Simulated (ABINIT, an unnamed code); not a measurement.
# A GW chain in ABINIT: HgS (P3_221)

Aim: the G0W0 gap of HgS (P3_221) on PBE, step by step.

Method: PBE and many-body steps on it, plane waves, in ABINIT 10.8.3.

## 1. The structure

It takes space group P3_221 (No. 154, trigonal). The conventional cell has a = 4.431 Å, b = 4.431 Å, c = 9.746 Å, α = 90.00°, β = 90.00°, γ = 120.00°. Nearest to Hg lie 2 S at 2.39 Å. Nearest to S lie 2 Hg at 2.39 Å. Farther neighbours and most contacts between anions are not listed.

The cell and positions are those that the Materials Project relaxed with its own functionals (PBE, PBE+U or r2SCAN), kept fixed. Spin-orbit coupling is left out unless a step names it.

## 2. Ground state

This step: ABINIT 10.8.3; DFT, PBE, plane waves, norm-conserving pseudopotentials.

The ground-state density comes first.

run.abi

```
acell 3*1.0 Angstrom
rprim 
  4.430708136521 0.000000000020 0.000000000000
  -2.215354068278 3.837105802972 0.000000000000
  0.000000000000 0.000000000000 9.745591000000
ntypat 2
znucl 80 16
natom 6
typat 1 1 1 2 2 2
xred 
  0.241550000000 -0.000000000000 0.666666666667
  0.758450000000 0.758450000000 -0.000000000000
  0.000000000000 0.241550000000 0.333333333333
  0.543488000000 -0.000000000000 0.166666666667
  0.456512000000 0.456512000000 0.500000000000
  0.000000000000 0.543488000000 0.833333333333
pp_dirpath "pseudos"
pseudos "Hg.upf, S.upf"
ecut 29
ngkpt 6 6 2
nshiftk 1
shiftk 0 0 0
kptopt 1
chksymbreak 0
nband 46
occopt 1
tolvrs 1e-10
nstep 60
prtwf 0
optforces 0
optstress 0
indata_prefix "in"
outdata_prefix "out"
tmpdata_prefix "tmp"
```

Started as:

```console
$ OMP_NUM_THREADS=1 mpirun -n 16 abinit run.abi > log
```

Numbers of over 12 decimals in the logs are rounded to 6 here.

The program printed:

```text
.Version 10.8.3 of ABINIT. v10.8.2 released Aug 2026.

 Symmetries : space group P3_2 2 1 (#154); Bravais hP (primitive hexag.)
================================================================================
 Values of the parameters that define the memory need of the present run
     intxc =       0    ionmov =       0      iscf =       7    lmnmax =       7
     lnmax =       7     mgfft =      90  mpssoang =       4    mqgrid =    4465
     natom =       6  nloc_mem =       1    nspden =       1   nspinor =       1
    nsppol =       1      nsym =       6    n1xccc =    2501    ntypat =       2
    occopt =       1   xclevel =       2
-    mband =          46        mffmem =           1         mkmem =           1
       mpw =        8400          nfft =      182250          nkpt =          14
================================================================================
  Rough estimation (10% accuracy) of disk space for files :
================================================================================

--------------------------------------------------------------------------------
------------- Echo of variables that govern the present computation ------------
--------------------------------------------------------------------------------
 -outvars: echo values of preprocessed input variables --------
            acell      1.8897261259E+00  1.8897261259E+00  1.8897261259E+00 Bohr

      chksymbreak           0
             ecut      2.90000000E+01 Hartree
-          fftalg         312

              ixc     -101130
              kpt      0.00000000E+00  0.00000000E+00  0.00000000E+00
                       1.66666667E-01  0.00000000E+00  0.00000000E+00
                       3.33333333E-01  0.00000000E+00  0.00000000E+00
                       5.00000000E-01  0.00000000E+00  0.00000000E+00
                       1.66666667E-01  1.66666667E-01  0.00000000E+00
                       3.33333333E-01  1.66666667E-01  0.00000000E+00
                       3.33333333E-01  3.33333333E-01  0.00000000E+00
                       0.00000000E+00  0.00000000E+00  5.00000000E-01
                       1.66666667E-01  0.00000000E+00  5.00000000E-01
                       3.33333333E-01  0.00000000E+00  5.00000000E-01
                       5.00000000E-01  0.00000000E+00  5.00000000E-01
[...]
kptrlatt        6    0    0      0    6    0      0    0    2
          kptrlen      3.68329959E+01
P           mkmem           1
            natom           6
            nband          46
            ngfft          45      45      90
             nkpt          14
            nstep          60
             nsym           6
           ntypat           2
              occ      2.000000  2.000000  2.000000  2.000000  2.000000  2.000000
                       2.000000  2.000000  2.000000  2.000000  2.000000  2.000000
                       2.000000  2.000000  2.000000  2.000000  2.000000  2.000000
                       2.000000  2.000000  2.000000  2.000000  2.000000  2.000000
                       2.000000  2.000000  2.000000  2.000000  2.000000  2.000000
                       2.000000  2.000000  2.000000  2.000000  2.000000  2.000000
                       2.000000  2.000000  2.000000  0.000000  0.000000  0.000000
                       0.000000  0.000000  0.000000  0.000000
        optforces           0
        optstress           0
            prtwf           0
            rprim      4.4307081365E+00  2.0000000000E-11  0.0000000000E+00
[...]
spgroup         154

           tolvrs      1.00000000E-10

             xred      2.4155000000E-01  1.2023965829E-28  6.6666666667E-01
[...]
znucl       80.00000   16.00000

================================================================================

 chkinp: Checking input parameters for consistency.

================================================================================
== DATASET  1 ==================================================================
-   mpi_nproc: 16, omp_nthreads: 1 (-1 if OMP is not activated)
-    --> not optimal distribution: autoparal keyword recommended in input file <--

--- !DatasetInfo
iteration_state: {dtset: 1, }
dimensions: {natom: 6, nkpt: 14, mband: 46, nsppol: 1, nspinor: 1, nspden: 1, mpw: 8400, }
cutoff_energies: {ecut:  29.0, pawecutdg:  -1.0, }
electrons: {nelect:   7.80000000E+01, charge:   0.00000000E+00, occopt:   1.00000000E+00, tsmear:   1.00000000E-02, }

 Real(R)+Recip(G) space primitive vectors, cartesian coordinates (Bohr,Bohr^-1):
 R(1)=  8.3728249  0.0000000  0.0000000  G(1)=  0.1194340  0.0689553  0.0000000
 R(2)= -4.1864125  7.2510791  0.0000000  G(2)=  0.0000000  0.1379105  0.0000000
 R(3)=  0.0000000  0.0000000 18.4164979  G(3)=  0.0000000  0.0000000  0.0542991
 Unit cell volume ucvol=  1.1181027E+03 bohr^3
 Angles (23,13,12)=  9.00000000E+01  9.00000000E+01  1.20000000E+02 degrees

 getcut: wavevector=  0.0000  0.0000  0.0000  ngfft=  45  45  90
         ecut(hartree)=     29.000   => boxcut(ratio)=   2.01591

--- Pseudopotential description ------------------------------------------------
- Hg Generated using ONCVPSP code by D. R. Hamann
- 80.00000  20.00000  171031                  znucl, zion, pspdat
12 -101130 3 -1 1262                          pspcod,pspxc,lmax,lloc,mmax
     nproj     2     2     2     1
  pspatm : epsatm=   30.47472117
         --- l  ekb(1:nproj) -->
[...]
3    0.937191
 pspatm: atomic psp has been read  and splines computed

- S Generated using ONCVPSP code by D. R. Hamann
- 16.00000   6.00000  171031                  znucl, zion, pspdat
12 -101130 2 -1 1146                          pspcod,pspxc,lmax,lloc,mmax
     nproj     2     2     2     0
  pspatm : epsatm=    9.01821529
         --- l  ekb(1:nproj) -->
[...]
pspatm: atomic psp has been read  and splines computed

   9.24134713E+03                                ecore*ucvol(ha*bohr**3)
--------------------------------------------------------------------------------

_setup2: Arith. and geom. avg. npw (full set) are    8338.569    8338.546

================================================================================

--- !BeginCycle
iteration_state: {dtset: 1, }
solver: {iscf: 7, nstep: 60, nline: 4, wfoptalg: 0, }
tolerances: {tolvrs: 1.00E-10, }

     iter   Etot(hartree)      deltaE(h)  residm     vres2
 ETOT  1  -531.63538966133    -5.316E+02 1.532E-01 1.480E+03
 ETOT  2  -532.79837101574    -1.163E+00 1.734E-02 1.021E+03
 ETOT  3  -532.99922808518    -2.009E-01 7.979E-03 1.986E+01
 ETOT  4  -533.00209487602    -2.867E-03 1.404E-03 3.263E+00
 ETOT  5  -533.00263436453    -5.395E-04 1.438E-03 1.481E-01
 ETOT  6  -533.00266756667    -3.320E-05 3.888E-04 2.534E-03
 ETOT  7  -533.00266766668    -1.000E-07 2.619E-04 4.905E-04
 ETOT  8  -533.00266773906    -7.238E-08 1.207E-04 9.338E-06
 ETOT  9  -533.00266774047    -1.408E-09 5.100E-05 2.230E-07
 ETOT 10  -533.00266774053    -5.627E-11 1.061E-04 1.575E-08
 ETOT 11  -533.00266774051     2.012E-11 3.100E-05 8.712E-10
 ETOT 12  -533.00266774053    -2.171E-11 8.853E-05 5.856E-11

 At SCF step   12       vres2   =  5.86E-11 < tolvrs=  1.00E-10 =>converged.

--- !ResultsGS
iteration_state: {dtset: 1, }
comment   : Summary of ground state results
lattice_vectors:
- [  8.3728249,   0.0000000,   0.0000000, ]
- [ -4.1864125,   7.2510791,   0.0000000, ]
- [  0.0000000,   0.0000000,  18.4164979, ]
lattice_lengths: [   8.37282,    8.37282,   18.41650, ]
lattice_angles: [ 90.000,  90.000, 120.000, ] # degrees, (23, 13, 12)
lattice_volume:   1.1181027E+03
convergence: {deltae: -2.171E-11, res2:  5.856E-11, residm:  8.853E-05, diffor:  0.000E+00, }
etotal    :  -5.33002668E+02
entropy   :   0.00000000E+00
fermie    :   1.32854492E-01
cartesian_stress_tensor: null
pressure_GPa: null
xred      :
- [  2.4155E-01,   1.2024E-28,   6.6667E-01, Hg]
- [  7.5845E-01,   7.5845E-01,   0.0000E+00, Hg]
- [ -4.5290E-18,   2.4155E-01,   3.3333E-01, Hg]
- [  5.4349E-01,   1.2024E-28,   1.6667E-01,  S]
- [  4.5651E-01,   4.5651E-01,   5.0000E-01,  S]
- [ -4.5290E-18,   5.4349E-01,   8.3333E-01,  S]
cartesian_forces: null
force_length_stats: {min: null, max: null, mean: null, }

 Integrated electronic density in atomic spheres:
 ------------------------------------------------
 Atom  Sphere_radius  Integrated_density
[...]
================================================================================

 ----iterations are completed or convergence reached----

 Mean square residual over all n,k,spin=   16.410E-08; max=  88.525E-06
 reduced coordinates (array xred) for    6 atoms
[...]
0.758450000000      0.758450000000      0.000000000000
      -0.000000000000      0.241550000000      0.333333333333
       0.543488000000      0.000000000000      0.166666666667
       0.456512000000      0.456512000000      0.500000000000
      -0.000000000000      0.543488000000      0.833333333333
 rms dE/dt=  0.0000E+00; max dE/dt=  0.0000E+00; dE/dt below (all hartree)
    1       0.000000000000      0.000000000000      0.000000000000
    2       0.000000000000      0.000000000000      0.000000000000
    3       0.000000000000      0.000000000000      0.000000000000
    4       0.000000000000      0.000000000000      0.000000000000
    5       0.000000000000      0.000000000000      0.000000000000
    6       0.000000000000      0.000000000000      0.000000000000

 cartesian coordinates (angstrom) at end:
    1      1.070238     4.83e-12     6.497061
    2      1.680235     2.910253     0.000000
    3     -0.535119     0.926853     3.248530
    4      2.408037     1.087e-11     1.624265
    5      1.011336     1.751685     4.872795
    6     -1.204018     2.085421     8.121326
 length scales=  1.889726125908  1.889726125908  1.889726125908 bohr
              =  1.000000000000  1.000000000000  1.000000000000 angstroms
 prteigrs : about to open file out_EIG
 Fermi (or HOMO) energy (hartree) =   0.13285   Average Vxc (hartree)=  -0.34058
 Eigenvalues (hartree) for nkpt=  14  k points:
 kpt#   1, nband= 46, wtk=  0.01389, kpt=  0.0000  0.0000  0.0000 (reduced coord)
  -4.06231   -4.06231   -4.06231   -2.16753   -2.16753   -2.16748   -2.16127   -2.16126
  -2.16126   -2.16080   -2.16080   -2.16079   -0.33068   -0.29976   -0.29976   -0.11768
  -0.11768   -0.09982   -0.09799   -0.09799   -0.09014   -0.08508   -0.08212   -0.08212
  -0.07487   -0.07487   -0.07359   -0.07359   -0.07063   -0.07029    0.00031    0.00031
   0.07197    0.07538    0.08831    0.08831    0.12914    0.13243    0.13243    0.19493
   0.25948    0.25948    0.30467    0.30467    0.33689    0.37297
 prteigrs : prtvol=0 or 1, do not print more k-points.

--- !EnergyTerms
iteration_state     : {dtset: 1, }
comment             : Components of total free energy in Hartree
kinetic             :  1.54160668336994E+02
hartree             :  1.63507967431400E+02
xc                  : -9.22017999868308E+01
Ewald energy        : -2.88702031799302E+02
psp_core            :  8.26520412333267E+00
local_psp           : -5.01015351024245E+02
non_local_psp       :  2.29826751781231E+01
total_energy        : -5.33002667740529E+02
total_energy_eV     : -1.45037414620258E+04
band_energy         : -6.65668477454565E+01

== END DATASET(S) ==============================================================
================================================================================

 -outvars: echo values of variables after computation  --------
           etotal     -5.3300266774E+02
            nband          46
             nkpt          14
          spgroup         154
 [... the other variables as echoed above ...]

 Calculation completed.
```

Wall time 32 s (16 MPI ranks of AMD EPYC 7R43, shared host); peak memory 1.8 GiB; 8.4 min of CPU time.

Numbers from this step:

```
total energy               : -14503.7415 eV
gap                        : 1.689 eV
k of the valence top       : 0, 0, 0.5
k of the conduction bottom : 0, 0, 0
least direct gap           : 1.701 eV
```

The gap is indirect, with the least direct gap 0.011 eV higher.

(Continued in part 2 of 3.)

[Paths, hosts, dates, memory and timing lines, banners, echoed tables and standing remarks are left out of the program output.]

[Logs are printed without paths, hosts, clocks, repeated set-up lines and the standing remarks that a program may print on its own settings, such as how far it seeks lower states.]

[Runs of the session that timed out or met a known fault of the program may be left out.]

[Hosts, paths, dates, database ids (printed as entryN), source tags and the programs' standing remarks are cut or masked in the printed files.]

[G0W0 gaps are taken among the corrected bands and points alone; a level outside them can change the order at an edge.]

[Where the unnamed code stands beside ABINIT at settings called matched, ABINIT's density can come from a denser mesh and the files from another edition; pairs whose starting gaps differed by over 0.03 eV were left out, so agreement reads better than it is.]
